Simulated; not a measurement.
**Zr2Ni (I4/mcm): Migdal–Eliashberg transition temperature**

Aim: the phonon-mediated transition temperature of Zr2Ni (I4/mcm) at ambient pressure, over a range of μ*. The cell shown first is a relaxed one, from steps not shown here.

Program: an electronic-structure code. Level of theory: DFT LDA, scalar-relativistic, plane waves, PAW; PAW set soft_1. Results are calculated unless marked as measured.

**Measured values to reproduce.**

For NiZr2 (bulk crystal), “Specific heat analyses on optical-phonon-derived uniaxial negative thermal expansion system TrZr2 (Tr = Fe and Co1-xNix)” (2024, arxiv:2406.18291) quotes earlier work: superconducting transition temperature (earlier experiment) 1.6 K.

In doubt: the program doubts the meshes or the phonons of the coupling sums, which bears on λ, Tc and transport values.

### 1. The cell after earlier relaxation steps

The structure is tetragonal, space group I4/mcm (No. 140). The conventional cell has a = 6.366 Å, b = 6.366 Å, c = 5.080 Å, α = 90.00°, β = 90.00°, γ = 90.00°. Nearest to Zr lie 4 Ni at 2.70 Å and 3 Zr at 2.93 to 2.98 Å. Nearest to Ni lie 2 Ni at 2.54 Å and 8 Zr at 2.70 Å. Farther neighbours are not listed.

As a file:

```cif
data_structure
_symmetry_space_group_name_H-M 'P 1'
_symmetry_Int_Tables_number 1
_cell_length_a 5.1686
_cell_length_b 5.1686
_cell_length_c 5.1686
_cell_angle_alpha 103.974
_cell_angle_beta 103.974
_cell_angle_gamma 121.133
_cell_volume 102.93
loop_
_atom_site_label
_atom_site_type_symbol
_atom_site_fract_x
_atom_site_fract_y
_atom_site_fract_z
_atom_site_occupancy
Zr1 Zr 0.66297 0.16297 0.82594 1
Zr2 Zr 0.16297 0.33703 0.50000 1
Zr3 Zr 0.33703 0.83703 0.17406 1
Zr4 Zr 0.83703 0.66297 0.50000 1
Ni5 Ni 0.25000 0.25000 0.00000 1
Ni6 Ni 0.75000 0.75000 0.00000 1
```

### 2. Resistivity: q 2×2×2, k 6×6×6, scattering 8×8×8

The run that gives the couplings also evaluates McMillan's and Allen and Dynes's formulas and, where asked, the Eliashberg equations, over a range of μ*.

Contents of input.yaml:

```yaml
crystal:
  lattice:
    - [-3.1830163741, 3.1830163741, 2.5398883523]
    - [3.1830163741, -3.1830163741, 2.5398883523]
    - [3.1830163741, 3.1830163741, -2.5398883523]
  atoms:
    - { symbol: Zr, position: [0.6629681653, 0.1629681653, 0.8259363306] }
    - { symbol: Zr, position: [0.1629681653, 0.3370318347, 0.5] }
    - { symbol: Zr, position: [0.3370318347, 0.8370318347, 0.1740636694] }
    - { symbol: Zr, position: [0.8370318347, 0.6629681653, 0.5] }
    - { symbol: Ni, position: [0.25, 0.25, 0.0] }
    - { symbol: Ni, position: [0.75, 0.75, 0.0] }
kpoints:
  mp_grid: { grid: [6, 6, 6] }
hamiltonian:
  xc: lda
  pseudopotentials: { kind: paw, paw: { folder: soft_1 }, xc_functional: pbe }
scf:
  occupations: { method: methfessel_paxton, width: 0.2 }
output:
  eigenvalues: true
phonons:
  method: dfpt
  qmesh: [2, 2, 2]
  temperatures: { t_max: 1000, t_step: 50 }
  qpath:
    path:
      - [[0.0, 0.0, 0.0], [0.0, 0.0, 0.5], [-0.5, 0.5, 0.5], [0.0, 0.0, 0.0], [0.40918111, 0.40918111, -0.40918111]]
      - [[-0.40918111, 0.59081889, 0.40918111], [-0.5, 0.5, 0.5]]
      - [[0.0, 0.0, 0.5], [0.25, 0.25, 0.25], [0.0, 0.5, 0.0], [0.0, 0.0, 0.0]]
    npoints: 10
  electrical_resistivity:
    mesh: [8, 8, 8]
    temperatures: [20.0, 50.0, 80.0, 100.0, 150.0, 200.0, 273.0, 300.0, 400.0, 500.0, 600.0, 800.0]
  superconductivity: { mesh: [8, 8, 8] }
```

Started as:

```bash
> dft run input.yaml --threads 8 --pin off --max-ram 20480MiB --backend cpu --events-out ev --progress --plain --runs-dir out
```

Numbers of over 12 decimals in the logs are rounded to 6 here.

Log:

```text
Warning: phonons: the dynamical matrix that this run interpolates holds no multipole term above the dipole-dipole one, and a site of this crystal is no centre of inversion, so its interpolated transverse optical and acoustic branches and sound speeds can stay off near Gamma, and the density of states and the thermodynamics with them. What a run solves at a wave vector of phonons.qpoints, Gamma apart, where the deck admits one, is free of this, and under fd what a larger phonons.supercell samples
Engine: dft, aarch64-unknown-linux-gnu
Pseudopotentials: kind: paw
Pseudopotential: Zr, paw, valence charge 12, recommended cutoff 420 eV (normal), soft_1/Zr.paw
Pseudopotential: Ni, paw, valence charge 18, recommended cutoff 420 eV (normal), soft_1/Ni.paw
Functional definition: SPW92
  exchange = slater_x
  correlation = pw_c
Crystal: 6 atoms, lattice volume = 102.932 Å³
Basis set: ecut = 420 eV, 2025 PW (Γ), exchange–correlation on 72×72×72 points (8 copies of the dense FFT grid, shifted against one another)
Bands: 51, of which v1, the nominal top of the filled ones, is band 42 counted from 1 (41 counted from 0)
Symmetry: 16 space group operations
k-points: 30 of 216
Non-local potential: Zr, projectors of the file, l = 0: 3, l = 1: 2, l = 2: 2, l = 3: 1
Non-local potential: Ni, projectors of the file, l = 0: 3, l = 1: 2, l = 2: 3, l = 3: 1
PAW form: soft (Blöchl's): semilocal exchange-correlation on the pseudo side does not see the compensation charge
PAW frozen core: Zr, regenerated for the run's functional, and the local potential with it (the file was generated under x = pbe(κ = 0.804, μ = 0.219515), c = pbe(β = 0.066725))
PAW frozen core: Ni, regenerated for the run's functional, and the local potential with it (the file was generated under x = pbe(κ = 0.804, μ = 0.219515), c = pbe(β = 0.066725))
PAW one-centre angular grid: Zr, 590 points (default); XC on 64 Gauss nodes
PAW one-centre angular grid: Ni, 590 points (default); XC on 64 Gauss nodes
Initial density: superposition of atomic densities (chi_scale 0.1, normalization cell, long waves kept (reshape's long-wave potential 0.00 eV rms))
Initial wavefunctions: pseudopotential atomic-orbital guess
Functional: x = slater, c = lda
SCF iter   1: F=—  HF=-27863.796387 eV  |F-HF|=—  |Δ(HF+E_count)|=         —  Δρ=3.53e-1  dr2=1.10e2  ethr=3.10e-3  ⟨swp⟩=4.8  Hψ=4941  notcnv=0
preconditioner: auto → Kerker (q_TF=auto, 2.637 Å⁻¹)  [metal: Δε(μ)=0.011 eV  Ē_g=13.380 eV  σ=0.200 eV  W_gap=0.05  n_scr=34 (ndim 8)  ℏωp=28.4 eV  f_vac=0.000  D(μ)=9.54/eV (n_scr^D=122)]
SCF iter   2: F=—  HF=-27860.374696 eV  |F-HF|=—  |Δ(HF+E_count)|=    3.42e0  S|Δr|=    0.00e0  Δρ=1.66e-1  dr2=2.71e1  ethr=3.10e-3  ⟨swp⟩=2.0  Hψ=2459  notcnv=0  defer=48
SCF iter   3: F=—  HF=-27859.158883 eV  |F-HF|=—  |Δ(HF+E_count)|=    1.22e0  S|Δr|=    0.00e0  Δρ=4.81e-2  dr2=3.05e0  ethr=3.10e-3  ⟨swp⟩=2.0  Hψ=2157  notcnv=0  defer=48
SCF iter   4: F=—  HF=-27858.974972 eV  |F-HF|=—  |Δ(HF+E_count)|=   1.84e-1  S|Δr|=    0.00e0  Δρ=1.49e-2  dr2=3.72e-1  ethr=3.10e-3  ⟨swp⟩=1.6  Hψ=1794  notcnv=0  defer=39
SCF iter   5: F=—  HF=-27858.934573 eV  |F-HF|=—  |Δ(HF+E_count)|=   4.04e-2  S|Δr|=    0.00e0  Δρ=1.82e-3  dr2=2.10e-3  ethr=4.42e-4  ⟨swp⟩=1.7  Hψ=1622  notcnv=0  defer=40
SCF iter   6: F=—  HF=-27858.934779 eV  |F-HF|=—  |Δ(HF+E_count)|=   2.06e-4  S|Δr|=    0.00e0  Δρ=4.91e-4  dr2=1.96e-4  ethr=2.50e-6  ⟨swp⟩=2.0  Hψ=2825  notcnv=0  defer=40
SCF iter   7: F=—  HF=-27858.934732 eV  |F-HF|=—  |Δ(HF+E_count)|=   4.77e-5  S|Δr|=    0.00e0  Δρ=1.84e-4  dr2=4.37e-5  ethr=2.33e-7  ⟨swp⟩=2.0  Hψ=2045  notcnv=0  defer=40
SCF iter   8: F=—  HF=-27858.934699 eV  |F-HF|=—  |Δ(HF+E_count)|=   3.26e-5  S|Δr|=    0.00e0  Δρ=3.15e-5  dr2=7.11e-7  ethr=5.20e-8  ⟨swp⟩=2.0  Hψ=1666  notcnv=0  defer=40
SCF iter   9: F=—  HF=-27858.934721 eV  |F-HF|=—  |Δ(HF+E_count)|=   2.16e-5  S|Δr|=    0.00e0  Δρ=8.03e-6  dr2=3.95e-8  ethr=8.47e-10  ⟨swp⟩=2.0  Hψ=2511  notcnv=0  defer=40
SCF iter  10: F=—  HF=-27858.934721 eV  |F-HF|=—  |Δ(HF+E_count)|=   1.20e-8  S|Δr|=    0.00e0  Δρ=1.10e-6  dr2=1.21e-9  ethr=4.71e-11  ⟨swp⟩=2.0  Hψ=2434  notcnv=0  defer=40
[...]
SCF 1 converged in 12 iterations: F = -27858.934721 eV  dr2 = 9.35e-12
  greatest PAW one-centre occupation: 1.001 electrons in one spin orbital (limit 2), on the Ni atom at site 5 (counted from 0), in its partial waves of l = 1
Initial density: read from a saved state, or passed on in memory by an earlier SCF of this step, an earlier step, the calling program or the single point that the run made first
[...]
eigensolver tolerance schedule: the retry pair's looser diagonalisation over-reported the residual by 2351754.18 of it (diagonalisation noise at an unbounded share of the residual, at the tolerance the schedule requests for it); recorded, not acted on — ethr = c·dr2/N_el stays at c = 1.0e-1
preconditioner: auto → Kerker (q_TF=auto, 2.637 Å⁻¹)  [metal: Δε(μ)=0.023 eV  Ē_g=13.492 eV  σ=0.200 eV  W_gap=0.10  n_scr=34 (ndim 8)  ℏωp=28.4 eV  f_vac=0.000  D(μ)=5.74/eV (n_scr^D=62)]
[...]
SCF 2 converged in 5 iterations: F = -27858.934721 eV  dr2 = 2.31e-13
phonons: the bands overlap, so this run is a metal and interpolates without the dipole-dipole term. If the crystal is really an insulator or semiconductor, its LO-TO splitting is missing
NSCF: frozen V_eff on 30 k-points
NSCF: frozen V_eff on 112 k-points
DFPT response loops at q = (0, 0, 0) (fractional): preconditioner auto → Kerker (q_TF=auto, 2.637 Å⁻¹) (partly filled bands, converged f_vac=0.000); β = 1.00, the filter's whole step (`scf.mixing.beta` (0.50) is not read by the response loops under this deck's `scf.mixing.preconditioner`; to damp them name `kerker` or `kerker_dos`, under which they read `scf.mixing.beta`, and type it under 1.00, their step now; both keys bind the ground state too); Broyden in place of MSR1
NSCF: frozen V_eff on 224 k-points
DFPT response loops at q = (0, 0, -0.5) (fractional): mixed as the last ones told, above
NSCF: frozen V_eff on 224 k-points
DFPT response loops at q = (0, -0.5, 0) (fractional): mixed as the last ones told, above
NSCF: frozen V_eff on 224 k-points
DFPT response loops at q = (-0.5, -0.5, -0.5) (fractional): mixed as the last ones told, above
[...]
SCF iter   3: F=—  HF=-27859.158883 eV  |F-HF|=—  |Δ(HF+E_count)|=    1.22e0  S|Δr|=    0.00e0  Δρ=4.81e-2  dr2=3.05e0  ethr=3.10e-3  ⟨swp⟩=2.0  Hψ=2157  notcnv=0  defer=48
[...]
largest difference from the sums on the solved wave vectors: F 1.04e-1 eV, S 1.36e-4 and C_V 3.21e-5 eV/K
  zero-point energy: 0.168155 eV/cell   skipped modes (ω ≤ 0): 4, of them read as no rigid motion or as one in doubt: 1 (1.116e-3 modes/cell left out, lowest -2.11 cm⁻¹)   left out of the sums: 1.09e-4 of the cell's modes: C_V's classical limit lies that fraction below 3 k_B per atom; for a crystal, a wire or a layer, F and S can be off by more, and a phonons.interpolated_qmesh denser along its periods is the remedy for the sampling
--- Electrical resistivity: potentials and phonons of a 2×2×2 supercell ---
  scattering by harmonic phonons alone, with no dipole-dipole term; scattering by other electrons, impurities, surfaces and spin disorder is left out, and so is spin–orbit coupling
  the resistivity is that of a variational response, whose dependence on the energy is improved iteratively
  at the Fermi level of each mesh (of a tensor a third of its trace):
           mesh   spin    states/(eV spin)  plasma energy (eV)         λ      λ_tr    ħω_log (meV)
          8×8×8                     3.1885              3.4000    0.6978    0.7063          14.513
          4×4×4                     2.9457              3.3169    0.6756    0.6604          15.432
  resistivity on the deck's mesh, µΩ·cm:
     T (K)       trace/3  mesh converged            xx            yy            zz    lowest order   relaxation time
     20.00     1.9669e-1              no     2.0034e-1     2.0034e-1     1.8938e-1       3.1035e-1         2.0613e-1
     50.00      4.0268e0              no      3.8897e0      3.8897e0      4.3010e0        4.9700e0          4.0403e0
     80.00      1.1749e1              no      1.1212e1      1.1212e1      1.2822e1        1.2942e1          1.1745e1
    100.00      1.7398e1              no      1.6555e1      1.6555e1      1.9084e1        1.8544e1          1.7391e1
    150.00      3.0958e1              no      2.9393e1      2.9393e1      3.4090e1        3.2020e1          3.0958e1
    200.00      4.3384e1              no      4.1217e1      4.1217e1      4.7717e1        4.4559e1          4.3398e1
    273.00      6.0021e1              no      5.7218e1      5.7218e1      6.5627e1        6.1618e1          6.0060e1
    300.00      6.5850e1              no      6.2880e1      6.2880e1      7.1790e1        6.7655e1          6.5899e1
    400.00      8.6433e1              no      8.3115e1      8.3115e1      9.3069e1        8.9161e1          8.6510e1
    500.00      1.0592e2              no      1.0258e2      1.0258e2      1.1260e2        1.0970e2          1.0602e2
    600.00      1.2472e2              no      1.2155e2      1.2155e2      1.3104e2        1.2960e2          1.2483e2
    800.00      1.6123e2              no      1.5871e2      1.5871e2      1.6626e2        1.6842e2          1.6138e2
  mean free path at 20 K (of a tensor a third of its trace): 898 nm by what each carries, 658 by the Fermi surface alone
  mean free path at 50 K (of a tensor a third of its trace): 41.1 nm by what each carries, 32.3 by the Fermi surface alone
  mean free path at 80 K (of a tensor a third of its trace): 13.5 nm by what each carries, 11.1 by the Fermi surface alone
  mean free path at 100 K (of a tensor a third of its trace): 8.98 nm by what each carries, 7.49 by the Fermi surface alone
  mean free path at 150 K (of a tensor a third of its trace): 4.95 nm by what each carries, 4.21 by the Fermi surface alone
  mean free path at 200 K (of a tensor a third of its trace): 3.52 nm by what each carries, 3.01 by the Fermi surface alone
  mean free path at 273 K (of a tensor a third of its trace): 2.55 nm by what each carries, 2.17 by the Fermi surface alone
  mean free path at 300 K (of a tensor a third of its trace): 2.32 nm by what each carries, 1.98 by the Fermi surface alone
  mean free path at 400 K (of a tensor a third of its trace): 1.77 nm by what each carries, 1.51 by the Fermi surface alone
  mean free path at 500 K (of a tensor a third of its trace): 1.45 nm by what each carries, 1.23 by the Fermi surface alone
  mean free path at 600 K (of a tensor a third of its trace): 1.22 nm by what each carries, 1.04 by the Fermi surface alone
  mean free path at 800 K (of a tensor a third of its trace): 0.935 nm by what each carries, 0.804 by the Fermi surface alone
  the resistivity times a path that all electrons share, by the Fermi surface of the deck's mesh alone (a third of the trace): 1.295e-15 Ω·m²
  not converged in the mesh (λ; λ_tr; the resistivity at 20 K by 24.40 %; the resistivity at 50 K by 9.25 %; the resistivity at 80 K by 9.37 %; the resistivity at 100 K by 11.25 %; the resistivity at 150 K by 13.78 %; the resistivity at 200 K by 15.80 %; the resistivity at 273 K by 18.35 %; the resistivity at 300 K by 19.26 %; the resistivity at 400 K by 23.09 %; the resistivity at 500 K by 26.97 %; the resistivity a [...]
  vibrations of 8 cells: unjudged by the run; compare a larger repeat
  the changes of the potential over all sites missed a rigid shift's by 0.00 % (the site terms' by 0.01 %)
  at the force constants' own smearing the fine mesh and the k-points of their solves give squared frequencies that differ by 7.8 % of the larger at the most, at (0, 0, 0)
--- Superconductivity: potentials and phonons of a 2×2×2 supercell ---
           mesh         λ    ħω_log (meV)  μ* declared at (meV)
          8×8×8    0.6978          14.513               16.913
          4×4×4    0.6756          15.432               17.417
  λ by the species' shares of the modes' patterns: Zr 0.5262, Ni 0.1716
  with the Fermi level up to 29.3 meV (the hardest mode) off, states and modes as they are: density of states 2.9269 to 4.1680 /eV of one spin and cell, λ 0.6394 to 0.8133
  transition temperature on the deck's mesh (K), isotropic and anisotropic, restricted to the Fermi surface (FSR) and over the full bandwidth (FBW), and the last with the density of states resolved in a narrower window:
        μ*   McMillan   Allen–Dynes      iso. FSR      iso. FBW    aniso. FSR    aniso. FBW  narrow window
      0.08      6.796         7.071         6.710         6.766         7.079         7.100          7.086
      0.10      5.811         6.025         5.588         5.633         5.961         5.977          5.965
      0.12      4.886         5.050         4.571         4.603         4.943         4.953          4.945
      0.13      4.447         4.591         4.103         4.127         4.473         4.479          4.474
      0.14      4.026         4.151         3.663         3.680         4.029         4.030          4.029
      0.16      3.240         3.333         2.867         2.869         3.222         3.213          3.220
      0.20      1.917         1.964         1.609         1.587         1.923         1.898          1.919
  isotope coefficients −∂ln Tc/∂ln M under μ* = 0.13, the force constants as they are, of the isotropic transitions restricted to the Fermi surface and over the full bandwidth: Zr 0.337 and 0.341, Ni 0.069 and 0.070
  gaps at the Fermi level over the full bandwidth under μ* = 0.1, 1.494 K: 0.163 to 1.301 meV
  gaps at the Fermi level over the full bandwidth under μ* = 0.13, 1.120 K: 0.055 to 0.987 meV
  gaps at the Fermi level over the full bandwidth under μ* = 0.16, 0.803 K: -0.015 to 0.719 meV
  not converged in the mesh (λ, the transition temperature): between neighbouring meshes, the two finest first, λ moves by 3.17 % and the anisotropic transition temperature over the full bandwidth at μ* = 0.13 by 6.17 %; converged means that the two finest part by at most 2.00 % and 5.00 %
  vibrations of 8 cells: unjudged by the run; compare a larger repeat
  the changes of the potential over all sites missed a rigid shift's by 0.00 % (the site terms' by 0.01 %)
  at the force constants' own smearing the fine mesh and the k-points of their solves give squared frequencies that differ by 7.8 % of the larger at the most, at (0, 0, 0)
[key lines of the parts left out:]
SCF converged after 12 iterations
Free energy (F): -27858.934721 eV
Fermi energy:    16.184025 eV
```

Elapsed: 8.3 min, on 8 threads of Arm Neoverse V2, shared host; peak memory 7.3 GiB; 63 min of CPU time.

In the SCF lines HF is the Harris–Foulkes energy and dr2 the Hartree energy of the density residual, in eV; the loop may stop once dr2 is under the threshold and the program's other checks hold. Hψ counts applications of the Hamiltonian.

This run has no spin polarisation, although Ni can carry a moment.

Numbers from this step:

* volume per atom: 17.16 Å³/atom
* metallic on mesh: yes
* gap on the k-mesh: 0 eV
* zero point energy: 0.1682 eV/cell
* share of imaginary modes in the plain interpolation between solved wavevectors: 0
* highest frequency, solved or plainly interpolated: 235.9 cm⁻¹
* Debye temperature (second moment): 293 K
* resistivity at 300 K: 65.85 μΩ cm, mean of the axes
* coupling constant λ: 0.6978
* density of states at the Fermi level: 3.189 states/eV a spin and cell
* log mean phonon energy ħω_log: 14.51 meV
* transport coupling constant λ_tr: 0.6967, 0.6967, 0.7254 (xx, yy, zz)
* Drude plasma energy: 3.458, 3.458, 3.282 eV (xx, yy, zz)
* resistivity times mean free path: 13.28, 13.28, 12.29 × 10⁻¹⁶ Ω m² (xx, yy, zz)
* second-moment phonon energy ħω₂: 16.91 meV

Transition temperatures:

```csv
μ*,McMillan Tc (K),Allen–Dynes Tc (K),isotropic Fermi-surface Tc (K),isotropic full bandwidth Tc (K),anisotropic Fermi-surface Tc (K),anisotropic full bandwidth Tc (K),anisotropic narrow window Tc (K)
0.08,6.8,7.07,6.71,6.77,7.08,7.1,7.09
0.1,5.81,6.03,5.59,5.63,5.96,5.98,5.97
0.12,4.89,5.05,4.57,4.6,4.94,4.95,4.95
0.13,4.45,4.59,4.1,4.13,4.47,4.48,4.47
0.14,4.03,4.15,3.66,3.68,4.03,4.03,4.03
0.16,3.24,3.33,2.87,2.87,3.22,3.21,3.22
0.2,1.92,1.96,1.61,1.59,1.92,1.9,1.92
```

[end of part 1 of 2]

[Logs are printed without paths, hosts, clocks, repeated set-up lines and the standing remarks that a program may print on its own settings, such as how far it seeks lower states.]

[Hosts, paths, dates, database ids (printed as entryN), source tags and the programs' standing remarks are cut or masked in the printed files.]
